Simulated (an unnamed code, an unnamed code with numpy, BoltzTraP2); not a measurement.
# Bi2Te3 (Tellurobismuthite): deformation potentials from strained cells, part 2 of 2

Aim: how do the band edges of Bi2Te3 (Tellurobismuthite) move and split under small strains?

unnamed code; DFT PBE, scalar-relativistic, plane waves, PAW.

So far. Step 5 (Strained cell: uniform, -0.5 %): The pressure is 2.64 GPa.

**9. Strained cell: along z, -0.5 %**

The cell differs from the one that the last finished run ended in (a 10.526 → 10.427 Å, b 10.526 → 10.427 Å, c 10.526 → 10.427 Å, α 24.1 → 24.3°, β 24.1 → 24.3°, γ 24.1 → 24.3°).

input.yaml

```yaml
crystal:
  lattice:
    - [2.1929998785, 1.2661290702, 10.114838665]
    - [-2.1929998785, 1.2661290702, 10.114838665]
    - [0.0, -2.5322581403, 10.114838665]
  atoms:
    - { symbol: Bi, position: [0.4000040089, 0.4000040089, 0.4000040089] }
    - { symbol: Bi, position: [0.5999959911, 0.5999959911, 0.5999959911] }
    - { symbol: Te, position: [1.0, 0.0, 0.0] }
    - { symbol: Te, position: [0.2097714767, 0.2097714767, 0.2097714767] }
    - { symbol: Te, position: [0.7902285233, 0.7902285233, 0.7902285233] }
kpoints:
  mp_grid: { grid: [9, 9, 9] }
hamiltonian:
  xc: pbe
scf:
  occupations: { method: gaussian, width: 0.01 }
  n_extra_bands: 7
output:
  forces: true
  stress: true
  eigenvalues: true
  eigenstates:
    kpoints:
      - [0.0, 0.0, 0.0]
      - [-0.147141793, -0.179258254, -0.179258254]
      - [-0.179258254, -0.147141793, -0.179258254]
      - [-0.179258254, -0.179258254, -0.147141793]
      - [0.0, 0.0, 0.5]
      - [0.0, 0.5, 0.0]
      - [0.5, 0.0, 0.0]
      - [0.0, 0.0, 0.0]
  write_potential: true
  volumetric_format: npy
relax:
  adjacent_minimum: "off"
  f_tol: 0.002
  max_steps: 30
```

The run is started by

```
dft run input.yaml --threads 4 --pin off --max-ram 9216MiB --backend cpu --events-out ev --progress --plain --runs-dir out
```

Wall time 36 s (4 threads of Arm Neoverse V2, shared host); peak memory 0.82 GiB.

From the run's Fermi level; bands 1 to 39 are filled. Levels at the listed points:

```csv
k1,k2,k3,band 37 (eV),band 38 (eV),band 39 (eV),band 40 (eV),band 41 (eV),band 42 (eV)
0,0,0,-1.027,-1.027,-0.1344,0.1344,0.4966,0.4966
-0.1471,-0.1793,-0.1793,-1.333,-1.018,-0.2787,0.2645,0.5318,0.8643
-0.1793,-0.1471,-0.1793,-1.333,-1.018,-0.2787,0.2645,0.5318,0.8643
-0.1793,-0.1793,-0.1471,-1.333,-1.018,-0.2787,0.2645,0.5318,0.8643
0,0,0.5,-2.56,-1.064,-0.6376,0.436,0.9203,2.642
0,0.5,0,-2.56,-1.064,-0.6376,0.436,0.9203,2.642
0.5,0,0,-2.56,-1.064,-0.6376,0.436,0.9203,2.642
0,0,0,-1.027,-1.027,-0.1344,0.1344,0.4966,0.4966
```

**10. Deformation potentials**

Levels of different cells share no zero. Differences between bands need none; single edges are taken against a deep semicore band.

This step: DFT PBE, scalar-relativistic, plane waves, PAW (unnamed code with numpy post-processing).

This step gave:

- modulus for uniform scaling (Voigt): 40.1 GPa
- conduction volume potential: -3.967 eV, from the deepest semicore band
- valence volume potential: -4.623 eV, from the deepest semicore band
- longitudinal constants: 76.2, 76.2, 49.2 GPa, along x, y and z of the run's Cartesian frame, ions relaxed
- effective acoustic potentials: 4.33, 4.47 eV, electrons and holes, as the scattering model takes them: the volume part, with a shear part where a uniaxial potential or b and d were obtained; below cubic symmetry the r.m.s. over the strain directions that were run, each counted once
- bulk modulus: 39 GPa
- volume deformation potential of the gap: 0.656 eV, dE_gap/dlnV
- pressure coefficient of the gap: -37.4 meV/GPa

Central differences at +-0.005; hydro per unit volume strain; mean over a degenerate set; potential at the nuclei: smooth potential under a Gaussian of 0.2 Å, mean over atoms; neither reference gives absolute potentials. Deformation, by row:

```csv
strain,band,point,kx (Å⁻¹),ky (Å⁻¹),kz (Å⁻¹),"dE/d(strain), from the electrostatic potential at the nuclei (eV)",the same from the deepest semicore band (eV),lowest branch less the mean (eV),highest branch less the mean (eV)
hydro,conduction,Γ,0,0,0,-,-3.967,-,-
hydro,conduction,"(0.15,0.18,0.18)",0.046,0.027,-0.104,-,-3.584,-,-
hydro,conduction,L,0,0.827,-0.103,-,-1.762,-,-
hydro,valence,Γ,0,0,0,-,-4.623,-,-
xx,conduction,Γ,0,0,0,-,-6.116,-,-
xx,conduction,"(0.15,0.18,0.18)",0.046,0.027,-0.104,-,-4.028,-,-
xx,conduction,"(0.15,0.18,0.18)",0,-0.053,-0.104,-,-8.825,-,-
xx,conduction,L,0,0.827,-0.103,-,-7.673,-,-
xx,conduction,L,0.716,-0.414,-0.103,-,0.657,-,-
xx,valence,Γ,0,0,0,-,-5.22,-,-
zz,conduction,Γ,0,0,0,-,0.294,-,-
zz,conduction,"(0.15,0.18,0.18)",0.046,0.027,-0.104,-,0.445,-,-
zz,conduction,L,0,0.827,-0.103,-,-1.082,-,-
zz,valence,Γ,0,0,0,-,-3.568,-,-
```

One per cent more volume, by uniform scaling, moves the gap of 0.29 eV by +7 meV.

**11. What came out**

- modulus for uniform scaling (Voigt): 40.1 GPa
- conduction volume potential: -3.967 eV, from the deepest semicore band
- valence volume potential: -4.623 eV, from the deepest semicore band
- longitudinal constants: 76.2, 76.2, 49.2 GPa, along x, y and z of the run's Cartesian frame, ions relaxed
- effective acoustic potentials: 4.33, 4.47 eV, electrons and holes, as the scattering model takes them: the volume part, with a shear part where a uniaxial potential or b and d were obtained; below cubic symmetry the r.m.s. over the strain directions that were run, each counted once
- bulk modulus: 39 GPa
- volume deformation potential of the gap: 0.656 eV, dE_gap/dlnV
- pressure coefficient of the gap: -37.4 meV/GPa

In words: The gap changes by 0.66 eV per unit of uniform volume strain, and by -37 meV per GPa of hydrostatic pressure. Uniform shrinking of the cell narrows the gap. Pressure strains the axes unevenly, so the pressure coefficient follows from the strain along each axis and is not the volume potential over the bulk modulus. Differences between bands need no reference. Shifts of a single edge depend on the reference, and the one used here is not absolute. Spin–orbit coupling is left out, which can shift and split bands of the heavier elements. The cell is held at the given size, where this functional leaves a pressure of 2.0 GPa; gaps, masses and elastic constants belong to that cell. If the crystal is layered, the relaxed spacing and all that follows from it lack the dispersion forces that bind the layers. Below cubic symmetry pressure strains the axes unequally, so the pressure coefficient is built from the potentials along the axes and differs from −a/B.

Computed beside measured:

| quantity | measured | PBE |
| --- | --- | --- |
| band gap (least gap) (eV) | 0.14 | 0.29 (+0.15 eV) |

Measured values from pmc:11014947 (2024).

How well it matches: The band gap is off by +0.15 eV. An optical gap can lie under the band gap by the exciton's binding. Spin-orbit coupling, left out here, can change the gap with such heavy elements. Zero-point and thermal motion shift the measured gap.

[Launcher and loader lines and one remark on files are left out of these logs.]

[Logs are printed without paths, hosts, clocks, repeated set-up lines and the standing remarks that a program may print on its own settings, such as how far it seeks lower states.]

[Hosts, paths, dates, database ids (printed as entryN), source tags and the programs' standing remarks are cut or masked in the printed files.]
